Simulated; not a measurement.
# Charge state −1 of H_i (antibonding, by N) in Al3GaN4 (Pm), part 2 of 2

How does the lattice of Al3GaN4 (Pm) respond to H_i (antibonding, by N) at charge −1, and which states lie at the filling edge? The model is a cell of 96 host atoms with 1 H put in.

Plane-wave PAW DFT, PBEsol; relaxation and single points of a defect supercell at fixed charge in a uniform background.

So far: Starting point; Relaxation, PBEsol.

## (3) Levels and charges at this geometry

Level of this step: plane-wave PAW DFT, PBEsol; single point of a charged defect supercell on the structure relaxed with PBEsol.

The relaxed structure is kept and the sampling changed to a 2×2×2 shifted mesh. This run also reports how far each state near the gap is spread.

The sampling is now a 2×2×2 shifted mesh.

qm1.point/input.yaml reads:

```yaml
crystal:
  checkpoint: "../qm1.relax.run"
  host: checkpoint
total_charge: -1
basis:
  ecutwfc: 420
  xc_grid: 2
hamiltonian:
  xc: pbesol
kpoints:
  mp_grid: { grid: [2, 2, 2], shift: [0.5, 0.5, 0.5] }
scf:
  occupations: { method: fermi_dirac, width: 0.01 }
  max_iter: 60
output:
  forces: true
  eigenvalues: true
  charged_corrections:
    epsilon: [4.99, 4.79, 4.8]
    static_epsilon: [9.98, 8.63, 8.67]
    defect_position: [0.594328, 0.5, 0.673673]
  eigenstates: { localisation: true }
  populations: true
  band_densities: [{ bands: [v1, v1] }, { bands: [c1, c1] }]
  write_density: true
  write_potential: true
  volumetric_format: npy
  elf: true
checkpoint:
  read: "../qm1.relax.run"
  write: "../qm1.point.run"
  compress: false
  write_wavefunctions: false
  write_every: 100000
```

The run is started by

```sh
> dft run input.yaml --threads 4 --pin off --max-ram 7536MiB --backend cpu --events-out ev --progress --plain --runs-dir out
```

Numbers of over 12 decimals in the logs are rounded to 6 here.

The program printed:

```text
[...]
crystal.checkpoint: the structure is that of <dir>, a `relax` run, at its step 12: its result, under pbesol at a charge of -1 e; 97 atoms read, 0 with a starting moment; crystal.structure_sha256 for this input is
[...]
Crystal: 97 atoms, lattice volume = 1026.364 Å³
Basis set: ecut = 420 eV, 20007 PW (Γ), exchange–correlation on 144×128×150 points (8 copies of the dense FFT grid, shifted against one another)
Bands: 350, of which v1, the nominal top of the filled ones, is band 253 counted from 1 (252 counted from 0)
Symmetry: 1 space group operations
[...]
k-points: 4 of 8 (time reversal used)
[...]
iter 1 solved again at ethr=4.45e-8 eV; its pass at ethr=3.10e-3 eV (dr2=2.25e-4 eV) is discarded
[...]
SCF iter   6: F=-82091.880343 eV  HF=-82091.880343 eV  |F-HF|=8.29e-10  |Δ(HF+E_count)|=   5.08e-9  Δρ=2.76e-7  dr2=1.46e-9  ethr=4.27e-12  ⟨swp⟩=6.5  Hψ=7479  notcnv=0
SCF 1 converged in 6 iterations: F = -82091.880343 eV  dr2 = 1.46e-9
[...]
SCF converged after 6 iterations
Free energy (F): -82091.880343 eV
[...]
Internal energy: -82091.880343 eV  (E = F + TS)
E sigma→0 (E₀):  -82091.880343 eV
Fermi energy:    10.525514 eV
[...]
--- Forces (eV/Å), atoms counted from 1 ---
  atom   1  Al    -0.00022823     0.00329669     0.00129000
  atom   2  Al    -0.00077351    -0.00049262     0.00108729
  [... 70 atoms left out ...]
  atom  73  Al     0.00202589     0.00008561     0.00431257
  atom  74  Al    -0.00076261     0.00296231     0.00302564
  atom  75  Al    -0.00130019    -0.00391793    -0.00083246
  atom  76  Ga     0.00013332     0.00808945    -0.00581569
  atom  77  N      0.00241959    -0.00052273    -0.00378558
  atom  78  N      0.00136395     0.00019928     0.00362747
  [... 12 atoms left out ...]
  atom  91  Al    -0.00123388     0.00166640    -0.00036130
  atom  92  Ga    -0.00008100     0.01162876     0.00119636
  atom  93  N     -0.00345162    -0.00009897     0.00267017
  [... 3 atoms left out ...]
  atom  97  H     -0.00333969    -0.00001721     0.00651596
  max |Σ_I F_I| component: 7.53e-5 eV/Å
[...]
F Makov-Payne    = n/a  (the rows are of the electrons' constant alone; dft place-levels tells what screens the charge)
[...]
--- Band table (eV) ---
[...]
[... further k-points left out ...]
--- Löwdin populations: 97 sites ---
  site symbol       q [e]
     0     Al      1.9211
     1     Al      1.9179
  [... 70 atoms left out ...]
    72     Al      1.9749
    73     Al      1.9189
    74     Al      1.9282
    75     Ga     12.3125
    76      N      5.9422
    77      N      6.0006
  [... 12 atoms left out ...]
    90     Al      1.9282
    91     Ga     12.3127
    92      N      5.9421
  [... 3 atoms left out ...]
    96      H      1.2214
  spilling = 0.005573 (of n_electrons = 506.000000)
--- Band densities, each state counted as filled ---
  window                                       electrons  max residual (eV)  cut levels
  bands: [v1, v1]                               2.000000             3.5e-9           0
  bands: [c1, c1]                               2.000000             8.3e-6           0
```

Wall time 2.4 min (4 threads of Arm Neoverse V1, shared host); peak memory 5.8 GiB; 9.7 min of CPU time.

Reading the cycles: dr2 is the Hartree energy of the density residual (eV), the measure of convergence; HF is the Harris–Foulkes estimate of the energy, which meets the free energy F at convergence.

Under PBEsol at a 2×2×2 shifted mesh the largest force component on this structure is 0.01 eV/Å.

States next to the filling edge at the first k-point, on the run's own zero (eigenstates.tsv). The participation number counts the atoms that a state is spread over, of 97; bands count from 0.

| spin | band | energy (eV) | occupation | participation | largest share on | share |
| --- | --- | --- | --- | --- | --- | --- |
| both | 247 | 7.329 | 2.00 | 39.7 | N71 | 0.06 |
| both | 248 | 7.360 | 2.00 | 49.7 | N23 | 0.05 |
| both | 249 | 7.373 | 2.00 | 39.3 | N95 | 0.08 |
| both | 250 | 7.553 | 2.00 | 53.9 | N71 | 0.04 |
| both | 251 | 7.612 | 2.00 | 26.8 | N63 | 0.09 |
| both | 252 | 9.072 | 2.00 | 6.7 | H97 | 0.35 |
| both | 253 | 11.976 | 0.00 | 83.9 | N39 | 0.02 |
| both | 254 | 12.339 | 0.00 | 88.0 | Al90 | 0.02 |
| both | 255 | 12.697 | 0.00 | 88.0 | Ga20 | 0.02 |
| both | 256 | 12.845 | 0.00 | 90.2 | Ga4 | 0.02 |
| both | 257 | 12.945 | 0.00 | 86.3 | Ga84 | 0.02 |

Under PBEsol at the first k-point of a 2×2×2 shifted mesh, the highest filled state is spread over 7 of 97 atoms, and the lowest empty one, 2.90 eV above it, is spread over 84 of 97 atoms.

Valence electrons by atom (Löwdin), nearest atoms first, with the excess over far atoms of the same element, which can also hold differences between inequivalent host sites (the log counts sites from 0):

| atom | distance from the centre (Å) | electrons | excess |
| --- | --- | --- | --- |
| N78 | 1.12 | 6.001 | 0.052 |
| H97 | 1.21 | 1.221 | - |
| Al73 | 1.74 | 1.975 | 0.051 |
| Al75 | 1.83 | 1.928 | 0.004 |
| Al91 | 1.83 | 1.928 | 0.004 |
| N77 | 2.40 | 5.942 | -0.006 |
| N93 | 2.41 | 5.942 | -0.006 |
| Ga76 | 2.70 | 12.313 | 0.025 |

Smooth density of the highest filled band in the ac plane at fractional y = 0.500, through the centre, with atoms of Al and N and H within 0.45 Å of it.

Ten steps, logarithmic in the rise over the least value, from '_' (0.00 × 1e-1 Å⁻³) to '@' (7.70 × 1e-1 Å⁻³), each cell a mean:
```
____________________________________________::++==--::__
________________________________________::==**++--::..__
________________________________________..==**++::______
__________________________________..::--::..::::..______
________________________________..==**##**==..__________
________________________________::++%%@@%%**--__________
________________________________::++%%@@%%**--__________
__________________________________--++****==..__________
____________________________..====::..----..____________
__________________________..::++**==::__________________
________________________..--++++----::..________________
________________________..--====..______________________
__________________..______..::::..______________________
________________..::..__________________________________
______________....______________________________________
________________________________________________________
________________________________________________________
________________________________________________________
________________________________________________________
________________________________________________________
______..________________________________________________
........________________________________________________
..::..______________________________________........____
____________________________________________::----::..__
```
Columns run along a (10.1 Å), rows up along c (10.8 Å). Atoms in or near the plane, at fractional coordinates: Al at (0.25, 0.08), Al at (0.00, 0.42), N at (0.06, 0.08), N at (0.31, 0.42), Al at (0.25, 0.58), Al at (0.00, 0.92), N at (0.06, 0.58), N at (0.31, 0.92), Al at (0.75, 0.08), Al at (0.50, 0.41), N at (0.56, 0.08), N at (0.81, 0.42), Al at (0.75, 0.60), Al at (0.50, 0.92) and more.

Smooth density of the lowest empty band in the ac plane at fractional y = 0.500, through the centre, with atoms of Al and N and H within 0.45 Å of it.

Values in units of 1e-2 Å⁻³, 13 rows by 16 columns, each cell a mean:
```
0.0 0.1 0.1 0.1 1.2 1.0 0.1 0.1 0.0 0.1 0.1 0.0 0.6 1.2 0.2 0.0
0.0 0.1 0.1 0.1 1.2 1.4 0.1 0.1 0.0 0.0 0.0 0.0 0.3 0.7 0.1 0.1
0.1 0.1 0.2 0.3 0.2 0.1 0.1 0.1 0.0 0.0 0.1 0.1 0.0 0.0 0.1 0.2
0.1 0.1 0.2 0.3 0.2 0.1 0.1 0.1 0.1 0.0 0.2 0.4 0.1 0.0 0.1 0.2
0.2 0.3 0.1 0.1 0.1 0.1 0.1 0.1 0.2 0.1 0.1 0.1 0.0 0.1 0.1 0.1
0.9 1.0 0.1 0.0 0.1 0.2 0.1 0.1 1.3 0.5 0.1 0.1 0.1 0.2 0.1 0.0
0.1 0.1 0.0 0.0 0.2 0.2 0.1 0.0 0.2 0.1 0.1 0.1 0.2 0.2 0.1 0.1
0.0 0.1 0.1 0.1 2.2 1.8 0.1 0.0 0.0 0.0 0.1 0.1 2.2 2.4 0.2 0.1
0.1 0.1 0.1 0.1 0.3 0.4 0.1 0.2 0.1 0.1 0.2 0.2 0.3 0.3 0.1 0.2
0.2 0.1 0.2 0.3 0.2 0.1 0.2 0.3 0.2 0.1 0.3 0.4 0.3 0.2 0.2 0.3
0.1 0.1 0.1 0.2 0.1 0.1 0.2 0.2 0.1 0.1 0.2 0.3 0.1 0.1 0.1 0.1
0.7 0.9 0.1 0.1 0.1 0.2 0.2 0.1 1.1 1.0 0.1 0.1 0.0 0.1 0.1 0.0
0.3 0.3 0.1 0.0 0.1 0.2 0.2 0.1 0.5 0.5 0.1 0.1 0.0 0.0 0.0 0.0
```
Columns run along a (10.1 Å), rows up along c (10.8 Å). Atoms in or near the plane, at fractional coordinates: Al at (0.25, 0.08), Al at (0.00, 0.42), N at (0.06, 0.08), N at (0.31, 0.42), Al at (0.25, 0.58), Al at (0.00, 0.92), N at (0.06, 0.58), N at (0.31, 0.92), Al at (0.75, 0.08), Al at (0.50, 0.41), N at (0.56, 0.08), N at (0.81, 0.42), Al at (0.75, 0.60), Al at (0.50, 0.92) and more.

ELF in the ac plane at fractional y = 0.500, through the centre, with atoms of Al and N and H within 0.45 Å of it. It is the smooth field of the valence electrons, not physical close to the nuclei.

Values, 13 rows by 16 columns, each cell a mean:
```
0.20 0.32 0.15 0.49 0.74 0.64 0.76 0.17 0.23 0.34 0.14 0.45 0.74 0.58 0.80 0.19
0.06 0.12 0.08 0.39 0.68 0.66 0.71 0.13 0.05 0.11 0.08 0.27 0.63 0.67 0.72 0.15
0.13 0.10 0.05 0.11 0.26 0.26 0.14 0.10 0.13 0.11 0.56 0.66 0.29 0.20 0.14 0.09
0.18 0.15 0.08 0.06 0.09 0.07 0.04 0.10 0.16 0.15 0.79 0.95 0.42 0.06 0.04 0.09
0.74 0.70 0.61 0.14 0.09 0.14 0.09 0.44 0.73 0.61 0.43 0.26 0.08 0.12 0.08 0.38
0.67 0.53 0.81 0.16 0.07 0.16 0.12 0.57 0.60 0.59 0.78 0.12 0.14 0.21 0.10 0.49
0.62 0.67 0.36 0.37 0.78 0.76 0.45 0.34 0.68 0.68 0.32 0.41 0.82 0.76 0.52 0.27
0.03 0.11 0.09 0.50 0.63 0.54 0.82 0.14 0.04 0.11 0.08 0.50 0.63 0.56 0.83 0.13
0.14 0.14 0.07 0.27 0.58 0.60 0.45 0.12 0.13 0.14 0.07 0.24 0.53 0.55 0.39 0.11
0.09 0.06 0.03 0.06 0.09 0.06 0.04 0.06 0.09 0.06 0.03 0.06 0.08 0.06 0.04 0.06
0.51 0.48 0.31 0.11 0.13 0.12 0.07 0.24 0.49 0.46 0.29 0.10 0.14 0.13 0.07 0.24
0.67 0.55 0.80 0.16 0.03 0.10 0.09 0.50 0.66 0.58 0.80 0.13 0.03 0.10 0.09 0.48
0.80 0.75 0.63 0.22 0.43 0.50 0.22 0.45 0.79 0.74 0.64 0.21 0.45 0.57 0.28 0.39
```
Columns run along a (10.1 Å), rows up along c (10.8 Å). Atoms in or near the plane, at fractional coordinates: Al at (0.25, 0.08), Al at (0.00, 0.42), N at (0.06, 0.08), N at (0.31, 0.42), Al at (0.25, 0.58), Al at (0.00, 0.92), N at (0.06, 0.58), N at (0.31, 0.92), Al at (0.75, 0.08), Al at (0.50, 0.41), N at (0.56, 0.08), N at (0.81, 0.42), Al at (0.75, 0.60), Al at (0.50, 0.92) and more.

From the caveats of place-levels on the PBEsol run of this state at a 2×2×2 shifted mesh, each cut to its opening words:

- charge −1: its displacements don't fall off away from the defect: farther atoms stand 0.017 Å off the host's places

## (4) Outcome

| Property | Result |
| --- | --- |
| charge | −1 |
| total moment | none, the run has no spin polarisation |
| energy gained in the first finished relaxation of this state as set up | 6.63 eV, from the start as set up |
| largest displacement from the places given at the start | 1.21 Å |
| neighbours of H97 | Al 1.75, Ga 1.82, Ga 1.82, N 2.26, N 2.31, N 2.31, N 2.33, N 2.33, N 2.36 Å |
| correction by place-levels, image charge and alignment (PBEsol) | 0.20 eV |
| highest filled state at the first k-point | spread over 7 of 97 atoms |
| lowest empty state at the first k-point | 2.90 eV above it, spread over 84 of 97 atoms |

What this shows: At charge −1 the cell relaxes by 6.63 eV from its start (a figure that depends in part on that start) in its first finished relaxation; after the last one (PBEsol) atoms stand up to 1.21 Å from the places given at the start; at the first k-point the highest filled state is spread over 7 of 97 atoms and the lowest empty one lies 2.90 eV above it. place-levels (PBEsol) holds charge −1 at 0 μB, and puts (0/−1) at 1.80 eV (no change of the lowest state) above the valence top, with a gap of 3.48 eV. The energy fell by 6.628 eV from the randomly displaced start; against the sites as typed, H97 ends farthest off, by 1.21 Å, once the mean shift is taken out. H97 ends 1.21 Å from where it was put, so the defect's name tells the start alone. Against a neutral run at the same places, place-levels reads the difference in charge as narrow (1.47 Å where it is widest against the cell, wide from 1.63 Å); the carrier so read can be that of either run. What this leaves open: PBEsol makes the gap too small and tends to spread out bound carriers.

[Logs are printed without paths, hosts, clocks, repeated set-up lines and the standing remarks that a program may print on its own settings, such as how far it seeks lower states.]

[Hosts, paths, dates, database ids (printed as entryN), source tags and the programs' standing remarks are cut or masked in the printed files.]

[A defect's name tells the site on which it was built; relaxed atoms can leave that site.]

[For some hosts the program warned that the k-mesh of the response run may be too coarse for force constants and the static dielectric constant; such warnings are not shown here.]
